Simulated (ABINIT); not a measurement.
An input for ABINIT 10.8.3.22 (patched build) (BaO (Fm-3m)):

```
acell 3*1.0 Angstrom
rprim 
  -0.000000000000 2.750000000000 2.750000000000
  2.750000000000 -0.000000000000 2.750000000000
  2.750000000000 2.750000000000 -0.000000000000
ntypat 2
znucl 56 8
natom 2
typat 1 2
xred 
  0.000000000000 0.000000000000 0.000000000000
  0.500000000000 0.500000000000 0.500000000000
pp_dirpath "pseudos"
pseudos "Ba.upf, O.upf"
ecut 36
ngkpt 4 4 4
nshiftk 1
shiftk 0 0 0
kptopt 1
chksymbreak 0
istwfk *1
occopt 1
irdwfk 1
optdriver 3
nband 69
ecuteps 3.3
inclvkb 2
awtr 1
symchi 1
gwcalctyp 1
nfreqre 0
nfreqim 8
gwrpacorr 1
indata_prefix "in"
outdata_prefix "out"
tmpdata_prefix "tmp"
```

The database entry behind the starting cell differs from later determinations by our own check (about 0.7 % short), so it need not match the best structure at ambient conditions.

```sh
abinit run.abi > log
```

How long will it take on 1 MPI rank of Intel Xeon Platinum 8488C (Sapphire Rapids), shared host, and how much memory?

It took 16 s; on shared hardware allow 8.2 s to 33 s. Peak host memory was 0.23 GiB.

[Paths, hosts, dates, memory and timing lines, banners, echoed tables and standing remarks are left out of the program output.]

[Logs are printed without paths, hosts, clocks, repeated set-up lines and the standing remarks that a program may print on its own settings, such as how far it seeks lower states.]

[Runs of the session that timed out or met a known fault of the program may be left out.]

[Hosts, paths, dates, database ids (printed as entryN), source tags and the programs' standing remarks are cut or masked in the printed files.]

[G0W0 gaps are taken among the corrected bands and points alone; a level outside them can change the order at an edge.]

[Where the unnamed code stands beside ABINIT at settings called matched, ABINIT's density can come from a denser mesh and the files from another edition; pairs whose starting gaps differed by over 0.03 eV were left out, so agreement reads better than it is.]
